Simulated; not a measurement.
**vanadium_Li1 in Li3VO4 (Pmn2_1), charge +1**

Aim: the structure, spin and electronic states of vanadium_Li1 in Li3VO4 (Pmn2_1) with charge +1. The model is a cell of 64 host atoms with 1 Li taken out and 1 V put in.

Main program and level: unnamed code; plane-wave PAW DFT, PBEsol and r2SCAN; relaxation and single points of a defect supercell at fixed charge in a uniform background.

### Step 1. The structure

The cell holds 64 atoms: 23 Li, 9 V and 32 O. Its edges and angles: a = 9.648 Å, b = 9.648 Å, c = 9.648 Å, α = 98.7°, β = 111.7°, γ = 118.7°. It derives from Li3VO4 (space group Pmn2_1). Nearest the centre at fractional (0.421, 0.629, 0.540): V10 at 0.00 Å, O38 at 1.94 Å, O52 at 1.96 Å, O54 at 1.96 Å, O41 at 1.98 Å, O44 at 2.96 Å, V27 at 3.02 Å, Li17 at 3.04 Å. The cell carries charge +1.

Known beforehand: the electronic dielectric constant, (3.25, 3.13, 3.33), and the static one, (6.65, 6.29, 7.70), from a response run on this crystal (DFPT, PBEsol) at that run's own cell.

The cell's shortest repeat is 9.6 Å.

The total moment is held at 1 μB.

### Step 2. Geometry, PBEsol

Each atom starts 0.05 Å or so off its site in a random direction. Forces are taken at one point at (¼, ¼, ¼). The cell holds 1 electron fewer than the neutral one, with a uniform background that keeps it neutral on the whole. The electron count is odd, so at least one spin is unpaired; this run locks the moment at 1 μB.

qp1_M1.relax/input.yaml

```yaml
crystal:
  lattice:
    - [-6.28601216, 5.41796067, 4.92165736]
    - [6.28601216, -5.41796067, 4.92165736]
    - [6.28601216, 5.41796067, -4.92165736]
  atoms:
    - { symbol: Li, position: [0.33914451, 0.12883353, 0.45779915] }
    - { symbol: Li, position: [0.33914451, 0.62883353, 0.95779915] }
    - { symbol: Li, position: [0.83914451, 0.12883353, 0.95779915] }
    - { symbol: Li, position: [0.83914451, 0.62883353, 0.45779915] }
    - { symbol: Li, position: [0.42103438, 0.38134536, 0.29220085] }
    - { symbol: Li, position: [0.42103438, 0.88134536, 0.79220085] }
    - { symbol: Li, position: [0.92103438, 0.38134536, 0.79220085] }
    - { symbol: Li, position: [0.92103438, 0.88134536, 0.29220085] }
    - { symbol: Li, position: [0.42103438, 0.12883353, 0.03968902] }
    - { symbol: Li, position: [0.42103438, 0.62883353, 0.53968902] }
    - { symbol: Li, position: [0.92103438, 0.12883353, 0.53968902] }
    - { symbol: Li, position: [0.92103438, 0.62883353, 0.03968902] }
    - { symbol: Li, position: [0.33914451, 0.38134536, 0.71031098] }
    - { symbol: Li, position: [0.33914451, 0.88134536, 0.21031098] }
    - { symbol: Li, position: [0.83914451, 0.38134536, 0.21031098] }
    - { symbol: Li, position: [0.83914451, 0.88134536, 0.71031098] }
    - { symbol: Li, position: [0.08861835, 0.25533765, 0.33328069] }
    - { symbol: Li, position: [0.08861835, 0.75533765, 0.83328069] }
    - { symbol: Li, position: [0.58861835, 0.25533765, 0.83328069] }
    - { symbol: Li, position: [0.58861835, 0.75533765, 0.33328069] }
    - { symbol: Li, position: [0.17205696, 0.25533765, 0.91671931] }
    - { symbol: Li, position: [0.17205696, 0.75533765, 0.41671931] }
    - { symbol: Li, position: [0.67205696, 0.25533765, 0.41671931] }
    - { symbol: Li, position: [0.67205696, 0.75533765, 0.91671931] }
    - { symbol: V, position: [0.08546854, 0.00052658, 0.08494196] }
    - { symbol: V, position: [0.08546854, 0.50052658, 0.58494196] }
    - { symbol: V, position: [0.58546854, 0.00052658, 0.58494196] }
    - { symbol: V, position: [0.58546854, 0.50052658, 0.08494196] }
    - { symbol: V, position: [0.16558462, 0.00052658, 0.66505804] }
    - { symbol: V, position: [0.16558462, 0.50052658, 0.16505804] }
    - { symbol: V, position: [0.66558462, 0.00052658, 0.16505804] }
    - { symbol: V, position: [0.66558462, 0.50052658, 0.66505804] }
    - { symbol: O, position: [0.21519257, 0.1676592, 0.27234663] }
    - { symbol: O, position: [0.21519257, 0.6676592, 0.77234663] }
    - { symbol: O, position: [0.71519257, 0.1676592, 0.77234663] }
    - { symbol: O, position: [0.71519257, 0.6676592, 0.27234663] }
    - { symbol: O, position: [0.41314872, 0.32682811, 0.08632061] }
    - { symbol: O, position: [0.41314872, 0.82682811, 0.58632061] }
    - { symbol: O, position: [0.91314872, 0.32682811, 0.58632061] }
    - { symbol: O, position: [0.91314872, 0.82682811, 0.08632061] }
    - { symbol: O, position: [0.21519257, 0.44284594, 0.54753337] }
    - { symbol: O, position: [0.21519257, 0.94284594, 0.04753337] }
    - { symbol: O, position: [0.71519257, 0.44284594, 0.04753337] }
    - { symbol: O, position: [0.71519257, 0.94284594, 0.54753337] }
    - { symbol: O, position: [0.14531257, 0.44284594, 0.97765337] }
    - { symbol: O, position: [0.14531257, 0.94284594, 0.47765337] }
    - { symbol: O, position: [0.64531257, 0.44284594, 0.47765337] }
    - { symbol: O, position: [0.64531257, 0.94284594, 0.97765337] }
    - { symbol: O, position: [0.14531257, 0.1676592, 0.70246663] }
    - { symbol: O, position: [0.14531257, 0.6676592, 0.20246663] }
    - { symbol: O, position: [0.64531257, 0.1676592, 0.20246663] }
    - { symbol: O, position: [0.64531257, 0.6676592, 0.70246663] }
    - { symbol: O, position: [0.37002561, 0.05452162, 0.81550399] }
    - { symbol: O, position: [0.37002561, 0.55452162, 0.31550399] }
    - { symbol: O, position: [0.87002561, 0.05452162, 0.31550399] }
    - { symbol: O, position: [0.87002561, 0.55452162, 0.81550399] }
    - { symbol: O, position: [0.48901763, 0.05452162, 0.43449601] }
    - { symbol: O, position: [0.48901763, 0.55452162, 0.93449601] }
    - { symbol: O, position: [0.98901763, 0.05452162, 0.93449601] }
    - { symbol: O, position: [0.98901763, 0.55452162, 0.43449601] }
    - { symbol: O, position: [0.49050749, 0.32682811, 0.66367939] }
    - { symbol: O, position: [0.49050749, 0.82682811, 0.16367939] }
    - { symbol: O, position: [0.99050749, 0.32682811, 0.16367939] }
    - { symbol: O, position: [0.99050749, 0.82682811, 0.66367939] }
  supercell: [1, 1, 1]
  defects: [{ substitution: { at: 9, symbol: V } }]
total_charge: 1
basis:
  ecutwfc: 420
  xc_grid: 2
hamiltonian:
  xc: pbesol
kpoints:
  mp_grid: { grid: [1, 1, 1], shift: [0.25, 0.25, 0.25] }
magnetization:
  spin_polarized: true
  initial_magnetization: 1
  spin_locking: { lock_magnetization: hard }
scf:
  occupations: { method: fixed }
  max_iter: 100
output:
  forces: true
  charged_corrections: { epsilon: [3.25, 3.13, 3.33], static_epsilon: [6.65, 6.29, 7.7] }
relax:
  f_tol: 0.02
  max_steps: 80
  random_displacement: { amplitude: 0.05, seed: 3950 }
checkpoint:
  write: "../qp1_M1.relax.run"
  compress: false
  write_wavefunctions: true
  write_every: 100000
```

Launch:

```sh
dft run input.yaml --threads 4 --pin off --max-ram 7536MiB --backend cpu --events-out ev --progress --plain --runs-dir out
```

Numbers of over 12 decimals in the logs are rounded to 6 here.

The program printed:

```text
[... repeated set-up lines and file paths are left out, and long positions are rounded to six places ...]
Engine: dft, aarch64-unknown-linux-gnu
Pseudopotentials: kind: paw
Pseudopotential: Li, paw, valence charge 3, recommended cutoff 420 eV (normal), Li.paw
Pseudopotential: V, paw, valence charge 13, recommended cutoff 420 eV (normal), V.paw
Pseudopotential: O, paw, valence charge 6, recommended cutoff 420 eV (normal), O.paw
Functional definition: PBEsol
  exchange = pbesol_x
  correlation = pbesol_c
Crystal: 64 atoms, lattice volume = 670.475 Å³
Basis set: ecut = 420 eV, 13091 PW (Γ), exchange–correlation on 144×144×144 points (8 copies of the dense FFT grid, shifted against one another)
Bands: 253, of which v1, the nominal top of the filled ones, is band 189 counted from 1 (188 counted from 0)
Symmetry: 1 space group operations
k-points: 1
Non-local potential: Li, projectors of the file, l = 0: 3, l = 1: 2, l = 2: 1
Non-local potential: V, projectors of the file, l = 0: 3, l = 1: 2, l = 2: 3, l = 3: 1
Non-local potential: O, projectors of the file, l = 0: 2, l = 1: 2, l = 2: 1
PAW form: soft (Blöchl's): semilocal exchange-correlation on the pseudo side does not see the compensation charge
PAW frozen core: V, regenerated for the run's functional, and the local potential with it (the file was generated under x = pbe(κ = 0.804, μ = 0.219515), c = pbe(β = 0.066725))
PAW frozen core: O, regenerated for the run's functional, and the local potential with it (the file was generated under x = pbe(κ = 0.804, μ = 0.219515), c = pbe(β = 0.066725))
PAW one-centre angular grid: Li, 110 points (default); XC on 64 Gauss nodes
PAW one-centre angular grid: V, 590 points (default); XC on 64 Gauss nodes
PAW one-centre angular grid: O, 110 points (default); XC on 64 Gauss nodes
Initial density: superposition of atomic densities (chi_scale 0.1, normalization cell, long waves kept (reshape's long-wave potential 0.25 eV rms))
Starting moments: Σ|m| = 1 μB on 64 of 64 sites
Initial wavefunctions: pseudopotential atomic-orbital guess
Functional: x = pbesol(κ = 0.804, μ = 0.123457), c = pbesol(β = 0.046)
SCF iter   1: F=—  HF=-48673.812245 eV  |F-HF|=—  |Δ(HF+E_count)|=         —  Δρ=6.53e-2 (↑6.53e-2 ↓5.79e-2)  dr2=1.33e2  dr2_m=4.96e-1  M=1.000 μB ∫|m|=1.056 μB  β_m=0.30  ethr=3.10e-3  ⟨swp⟩=4.0  Hψ=1260  notcnv=0  defer=118
preconditioner: auto → Resta (q_TF=auto, 2.479 Å⁻¹)  ε∞=5.4  [insulator: Δε(μ)=0.183 eV  Ē_g=10.967 eV  n_scr=170 (ndim 8)  ℏωp=23.1 eV  f_vac=0.000  ε∞_Penn≈5.4]
spin=Collinear: Resta preconditioning applied to the charge; magnetization (m = ρ↑ − ρ↓) channel mixes plain (no charge-response kernel on spin).
SCF iter   2: F=—  HF=-48662.164534 eV  |F-HF|=—  |Δ(HF+E_count)|=    1.16e1  Δρ=4.05e-2 (↑4.05e-2 ↓3.80e-2)  dr2=5.82e1  dr2_m=1.71e-1  M=1.000 μB ∫|m|=1.051 μB  β_m=0.27  ethr=3.10e-3  ⟨swp⟩=3.5  Hψ=934  notcnv=0  defer=119
SCF iter   3: F=—  HF=-48659.474319 eV  |F-HF|=—  |Δ(HF+E_count)|=    2.69e0  Δρ=2.94e-2 (↑2.94e-2 ↓2.25e-2)  dr2=1.90e1  dr2_m=5.02e-1  M=1.000 μB ∫|m|=1.061 μB  β_m=0.29  ethr=3.10e-3  ⟨swp⟩=2.5  Hψ=909  notcnv=0  defer=121
SCF iter   4: F=—  HF=-48657.681224 eV  |F-HF|=—  |Δ(HF+E_count)|=    1.79e0  Δρ=1.89e-2 (↑1.55e-2 ↓1.89e-2)  dr2=6.21e0  dr2_m=4.49e-1  M=1.000 μB ∫|m|=1.368 μB  β_m=0.34  ethr=3.10e-3  ⟨swp⟩=2.0  Hψ=533  notcnv=0  defer=119
SCF iter   5: F=—  HF=-48657.636476 eV  |F-HF|=—  |Δ(HF+E_count)|=   4.47e-2  Δρ=1.61e-2 (↑1.17e-2 ↓1.61e-2)  dr2=3.93e0  dr2_m=4.35e-1  M=1.000 μB ∫|m|=1.973 μB  β_m=0.35  ethr=1.65e-3  ⟨swp⟩=2.0  Hψ=533  notcnv=0  defer=122
SCF iter   6: F=—  HF=-48657.613642 eV  |F-HF|=—  |Δ(HF+E_count)|=   2.28e-2  Δρ=8.81e-3 (↑6.53e-3 ↓8.81e-3)  dr2=8.87e-1  dr2_m=1.56e-1  M=1.000 μB ∫|m|=2.053 μB  β_m=0.39  ethr=1.04e-3  ⟨swp⟩=3.0  Hψ=1122  notcnv=0  defer=122
SCF iter   7: F=—  HF=-48657.774016 eV  |F-HF|=—  |Δ(HF+E_count)|=   1.60e-1  Δρ=9.66e-3 (↑4.48e-3 ↓9.66e-3)  dr2=1.23e0  dr2_m=1.38e-1  M=1.000 μB ∫|m|=2.243 μB  β_m=0.39  ethr=2.35e-4  ⟨swp⟩=3.5  Hψ=961  notcnv=0  defer=124
SCF iter   8: F=—  HF=-48657.787431 eV  |F-HF|=—  |Δ(HF+E_count)|=   1.34e-2  Δρ=3.73e-3 (↑3.12e-3 ↓3.73e-3)  dr2=2.51e-1  dr2_m=2.27e-2  M=1.000 μB ∫|m|=2.183 μB  β_m=0.38  ethr=2.35e-4  ⟨swp⟩=2.5  Hψ=567  notcnv=0  defer=125
SCF iter   9: F=—  HF=-48657.808839 eV  |F-HF|=—  |Δ(HF+E_count)|=   2.14e-2  Δρ=1.77e-3 (↑1.52e-3 ↓1.77e-3)  dr2=3.49e-2  dr2_m=7.90e-3  M=1.000 μB ∫|m|=2.217 μB  β_m=0.57  ethr=6.65e-5  ⟨swp⟩=2.5  Hψ=559  notcnv=0  defer=125
SCF iter  10: F=—  HF=-48657.833053 eV  |F-HF|=—  |Δ(HF+E_count)|=   2.42e-2  Δρ=1.05e-3 (↑1.02e-3 ↓1.05e-3)  dr2=2.04e-2  dr2_m=2.32e-3  M=1.000 μB ∫|m|=2.239 μB  β_m=0.60  ethr=9.26e-6  ⟨swp⟩=3.0  Hψ=764  notcnv=0  defer=125
SCF iter  11: F=—  HF=-48657.838534 eV  |F-HF|=—  |Δ(HF+E_count)|=   5.48e-3  Δρ=8.52e-4 (↑6.96e-4 ↓8.52e-4)  dr2=1.34e-2  dr2_m=1.02e-3  M=1.000 μB ∫|m|=2.242 μB  β_m=0.57  ethr=5.41e-6  ⟨swp⟩=3.0  Hψ=731  notcnv=0  defer=125
SCF iter  12: F=—  HF=-48657.839773 eV  |F-HF|=—  |Δ(HF+E_count)|=   1.24e-3  Δρ=4.10e-4 (↑3.96e-4 ↓4.10e-4)  dr2=2.30e-3  dr2_m=4.77e-4  M=1.000 μB ∫|m|=2.246 μB  β_m=0.61  ethr=3.54e-6  ⟨swp⟩=3.0  Hψ=709  notcnv=0  defer=125
SCF iter  13: F=—  HF=-48657.840499 eV  |F-HF|=—  |Δ(HF+E_count)|=   7.26e-4  Δρ=4.60e-4 (↑2.43e-4 ↓4.60e-4)  dr2=2.65e-3  dr2_m=3.37e-4  M=1.000 μB ∫|m|=2.239 μB  β_m=0.57  ethr=6.10e-7  ⟨swp⟩=2.0  Hψ=881  notcnv=0  defer=124
SCF iter  14: F=—  HF=-48657.840815 eV  |F-HF|=—  |Δ(HF+E_count)|=   3.15e-4  Δρ=2.58e-4 (↑2.04e-4 ↓2.58e-4)  dr2=7.68e-4  dr2_m=1.55e-4  M=1.000 μB ∫|m|=2.241 μB  β_m=0.59  ethr=6.10e-7  ⟨swp⟩=3.0  Hψ=760  notcnv=0  defer=125
SCF iter  15: F=—  HF=-48657.841056 eV  |F-HF|=—  |Δ(HF+E_count)|=   2.41e-4  Δρ=1.95e-4 (↑1.48e-4 ↓1.95e-4)  dr2=4.82e-4  dr2_m=8.61e-5  M=1.000 μB ∫|m|=2.242 μB  β_m=0.62  ethr=2.04e-7  ⟨swp⟩=3.0  Hψ=763  notcnv=0  defer=125
SCF iter  16: F=—  HF=-48657.841209 eV  |F-HF|=—  |Δ(HF+E_count)|=   1.54e-4  Δρ=2.02e-4 (↑1.11e-4 ↓2.02e-4)  dr2=5.72e-4  dr2_m=6.59e-5  M=1.000 μB ∫|m|=2.237 μB  β_m=0.61  ethr=1.28e-7  ⟨swp⟩=3.0  Hψ=760  notcnv=0  defer=125
SCF iter  17: F=—  HF=-48657.841334 eV  |F-HF|=—  |Δ(HF+E_count)|=   1.25e-4  Δρ=2.59e-4 (↑1.31e-4 ↓2.59e-4)  dr2=1.23e-3  dr2_m=6.20e-5  M=1.000 μB ∫|m|=2.240 μB  β_m=0.46  ethr=1.28e-7  ⟨swp⟩=3.0  Hψ=761  notcnv=0  defer=125
SCF iter  18: F=—  HF=-48657.841304 eV  |F-HF|=—  |Δ(HF+E_count)|=   3.01e-5  Δρ=9.09e-5 (↑5.97e-5 ↓9.09e-5)  dr2=1.20e-4  dr2_m=1.62e-5  M=1.000 μB ∫|m|=2.239 μB  β_m=0.56  ethr=1.28e-7  ⟨swp⟩=3.0  Hψ=737  notcnv=0  defer=125
[...]
SCF iter   4: F=—  HF=-48659.975638 eV  |F-HF|=—  |Δ(HF+E_count)|=   2.79e-5  Δρ=7.43e-5 (↑7.43e-5 ↓5.61e-5)  dr2=1.19e-4  dr2_m=4.06e-6  M=1.000 μB ∫|m|=1.659 μB  β_m=0.36  ethr=8.08e-8  ⟨swp⟩=2.5  Hψ=662  notcnv=0  defer=120
SCF iter   5: F=—  HF=-48659.975636 eV  |F-HF|=—  |Δ(HF+E_count)|=   1.51e-6  Δρ=2.11e-5 (↑2.11e-5 ↓1.62e-5)  dr2=8.65e-6  dr2_m=3.58e-7  M=1.000 μB ∫|m|=1.659 μB  β_m=0.36  ethr=3.15e-8  ⟨swp⟩=2.0  Hψ=612  notcnv=0  defer=119
SCF iter   6: F=—  HF=-48659.975393 eV  |F-HF|=—  |Δ(HF+E_count)|=   2.44e-4  Δρ=1.14e-5 (↑1.14e-5 ↓7.95e-6)  dr2=1.77e-6  dr2_m=1.29e-7  M=1.000 μB ∫|m|=1.660 μB  β_m=0.54  ethr=2.30e-9  ⟨swp⟩=2.0  Hψ=616  notcnv=0  defer=119
SCF iter   7: F=—  HF=-48659.975393 eV  |F-HF|=—  |Δ(HF+E_count)|=   3.10e-7  Δρ=7.51e-6 (↑7.51e-6 ↓4.92e-6)  dr2=9.71e-7  dr2_m=4.32e-8  M=1.000 μB ∫|m|=1.660 μB  β_m=0.50  ethr=4.69e-10  ⟨swp⟩=2.0  Hψ=745  notcnv=0  defer=119
SCF iter   8: F=—  HF=-48659.975393 eV  |F-HF|=—  |Δ(HF+E_count)|=   2.77e-9  Δρ=3.46e-6 (↑3.46e-6 ↓3.26e-6)  dr2=2.10e-7  dr2_m=2.44e-8  M=1.000 μB ∫|m|=1.660 μB  β_m=0.52  ethr=2.58e-10  ⟨swp⟩=2.0  Hψ=658  notcnv=0  defer=119
iter 9 did not close the SCF: its close was put off for a magnetic moment that had not settled (scf_convergence_deferred on its scf_iter line)
SCF iter   9: F=-48659.975393 eV  HF=-48659.975393 eV  |F-HF|=3.52e-8  |Δ(HF+E_count)|=   3.27e-8  Δρ=2.28e-6 (↑2.28e-6 ↓1.82e-6)  dr2=6.78e-8  dr2_m=1.15e-8  M=1.000 μB ∫|m|=1.660 μB  β_m=0.53  ethr=2.65e-11  ⟨swp⟩=3.0  Hψ=1253  notcnv=0
iter 10 did not close the SCF: its close was put off for a magnetic moment that had not settled (scf_convergence_deferred on its scf_iter line)
SCF iter  10: F=-48659.975393 eV  HF=-48659.975393 eV  |F-HF|=2.21e-8  |Δ(HF+E_count)|=   1.53e-8  Δρ=1.58e-6 (↑1.58e-6 ↓1.42e-6)  dr2=3.31e-8  dr2_m=7.23e-9  M=1.000 μB ∫|m|=1.660 μB  β_m=0.54  ethr=1.80e-11  ⟨swp⟩=1.0  Hψ=1277  notcnv=0
iter 11 did not close the SCF: its close was put off for a magnetic moment that had not settled (scf_convergence_deferred on its scf_iter line)
SCF iter  11: F=-48659.975393 eV  HF=-48659.975393 eV  |F-HF|=1.24e-8  |Δ(HF+E_count)|=   6.24e-9  Δρ=1.13e-6 (↑1.13e-6 ↓9.44e-7)  dr2=1.66e-8  dr2_m=3.48e-9  M=1.000 μB ∫|m|=1.660 μB  β_m=0.52  ethr=8.77e-12  ⟨swp⟩=1.0  Hψ=1238  notcnv=0
SCF iter  12: F=-48659.975393 eV  HF=-48659.975393 eV  |F-HF|=2.22e-9  |Δ(HF+E_count)|=   2.61e-9  Δρ=7.29e-7 (↑7.29e-7 ↓6.44e-7)  dr2=4.18e-9  dr2_m=2.07e-9  M=1.000 μB ∫|m|=1.660 μB  ethr=4.41e-12  ⟨swp⟩=1.0  Hψ=1265  notcnv=0
SCF 13 converged in 12 iterations: F = -48659.975393 eV  dr2 = 4.18e-9
relax step  13: F+E_penalty+E_count = -48659.97539294 eV  Δ(F+E_penalty+E_count) = -1.441e-4 eV  max|allowed force component| = 5.777e-3 eV/Å  Δτ_max = 0.0027 Å  (12 SCF iters, accepted)
NSCF: frozen V_eff on 1 k-points
the band table was solved once a step of the walk had ended and its energy, with any forces and stress, was formed, with the checks that follow a solve (2118 applications of the Hamiltonian). They found nothing against the state; [...]
SCF converged after 12 iterations
Stability checked in part: among states of this total moment the steps that led to this state did not find it unstable. No probe was made; neither looks for a lower state of another moment (fixed_total_moment; see scf.lower_state_search)
Magnetization: 1.0000 μB (189.0000 up, 188.0000 down)
Absolute magnetization: 1.6601 μB (∫|ρ↑−ρ↓|, with the PAW one-centre terms)
Spin contamination: 0.1161 ħ² per cell (⟨S²⟩ above its minimum at these occupations)
Per-site moments (μB) at R_I (Å): [(9.38052764721365e-5, 0.805180), (-4.4941908205563374e-6, 0.796201), (-0.000226893, 0.795599), [... 61 left out ...]
Free energy (F): -48659.975393 eV
Harris-Foulkes:  -48659.975393 eV  (|F-HF|=2.22e-9)
Internal energy: -48659.975393 eV  (E = F + TS)
E sigma→0 (E₀):  -48659.975393 eV
Fermi energy:    6.556606 (↑ 6.348053, ↓ 6.556606) eV
--- Per-component energies (eV) ---
  E_band       = -5033.209926
  E_kinetic    = 9133.939226
  E_local      = -30634.467928  (includes V_loc(G=0)·N_el)
  E_nonlocal   = 350.087072
  E_hartree    = 12031.253400
  E_xc         = -3741.976612
  E_vxc        = -4792.802883  (∫ρ·V_xc dr)
  E_paw        = -15081.944103  (= ΣΔE_a)
  E_vpaw       = -3152.552875  (= ΣTr[D̂ρ^β])
  E_aug_tail   = 0.081412  (compensation charges beyond the density's cutoff)
  E_ewald      = -20719.424185
  E_core_change = 2.476325  (= ΣΔE_core)
  E_smearing   = -0.000000  (= −TS)
  E_closure    = 0.000000  (closes the sum)
  E_deformation_potential = 15.327267  (in the stress; not in F)
  Σ components = -48659.975393   (vs F -48659.975393, Δ=0.00e0)
--- Forces (eV/Å), atoms counted from 1 ---
  atom   1  Li     0.00025186     0.00024828    -0.00033385
  atom   2  Li     0.00070020     0.00048474     0.00021666
  [... 7 atoms left out ...]
  atom  10  V      0.00261583    -0.00170141    -0.00038135
  [... 5 atoms left out ...]
  atom  16  Li     0.00006658     0.00145180     0.00024363
  atom  17  Li     0.00040329     0.00049408    -0.00046279
  [... 2 atoms left out ...]
  atom  20  Li    -0.00112871    -0.00092426     0.00104011
  [... 6 atoms left out ...]
  atom  27  V      0.00577728    -0.00267576    -0.00069280
  [... 10 atoms left out ...]
  atom  38  O     -0.00210491     0.00078587    -0.00170121
  [... 2 atoms left out ...]
  atom  41  O      0.00029666    -0.00037960    -0.00349912
  [... 2 atoms left out ...]
  atom  44  O     -0.00239633     0.00047534     0.00173709
  [... 7 atoms left out ...]
  atom  52  O     -0.00105042    -0.00103119     0.00071501
  [... 1 atom left out ...]
  atom  54  O      0.00081666     0.00061924     0.00091569
  [... 10 atoms left out ...]
  max |Σ_I F_I| component: 2.51e-5 eV/Å
--- Charged-cell corrections in eV (Makov–Payne, q = +1.000 e, ε = [6.650, 6.290, 7.700]) ---
  F (periodic)     = -48659.975393  (uncorrected; the corrections below are reported, never added to it)
  E_corr1          = +0.345639  (monopole, q²α_M/2ε̄L, of the cell on which ε is isotropic)
  F Makov-Payne    = -48659.629754  (F + E_corr1; no measured alignment; for a localised charge, not one spread in a band: unchecked)
  no potential alignment in this run, which stands beside a crystal: run the host's input off dft write-host-input, and read the two finished runs by dft place-levels (neither reads a slab, a wire or a sheet, whose cell leaves a vacuum)
--- Band table (eV) ---
  k-point 0 ↑: bands = ["-59.6374", "-59.6344", "-59.4509", "-59.3463", [... 245 left out ...] "13.8537", "13.9211", "13.9493", "13.9668"]
  k-point 0 ↓: bands = ["-59.5771", "-59.5672", "-59.4301", "-59.3458", [... 245 left out ...] "13.8604", "13.9275", "13.9562", "13.9710"]
--- Relaxed structure (13 steps of the walk, 11 accepted, 0 SCFs on fresh bases) ---
  F+E_penalty+E_count = -48659.97539294 eV   max|allowed force component| = 5.777e-3 eV/Å
  atoms:
    - { symbol: Li, position: [0.338688, 0.125407, 0.454918] }
    - { symbol: Li, position: [0.337845, 0.627438, 0.955865] }
    [... 7 atoms left out ...]
    - { symbol: V, position: [0.470471, 0.690378, 0.542630] }
    [... 5 atoms left out ...]
    - { symbol: Li, position: [0.855072, 0.887976, 0.717729] }
    - { symbol: Li, position: [0.091334, 0.257120, 0.336984] }
    [... 2 atoms left out ...]
    - { symbol: Li, position: [0.593467, 0.754435, 0.321910] }
    [... 6 atoms left out ...]
    - { symbol: V, position: [0.576724, -0.005079, 0.584227] }
    [... 10 atoms left out ...]
    - { symbol: O, position: [0.385042, 0.814169, 0.588411] }
    [... 2 atoms left out ...]
    - { symbol: O, position: [0.247226, 0.478348, 0.547803] }
    [... 2 atoms left out ...]
    - { symbol: O, position: [0.684119, 0.893464, 0.541335] }
    [... 7 atoms left out ...]
    - { symbol: O, position: [0.639966, 0.671513, 0.700564] }
    [... 1 atom left out ...]
    - { symbol: O, position: [0.373867, 0.561801, 0.324582] }
    [... 10 atoms left out ...]
```

Elapsed: 4.5 min, on 4 threads of Arm Neoverse V2, shared host; peak memory 2.2 GiB.

(Continued in part 2 of 2.)

[Logs are printed without paths, hosts, clocks, repeated set-up lines and the standing remarks that a program may print on its own settings, such as how far it seeks lower states.]

[Hosts, paths, dates, database ids (printed as entryN), source tags and the programs' standing remarks are cut or masked in the printed files.]

[A defect's name tells the site on which it was built; relaxed atoms can leave that site.]

[For some hosts the program warned that the k-mesh of the response run may be too coarse for force constants and the static dielectric constant; such warnings are not shown here.]
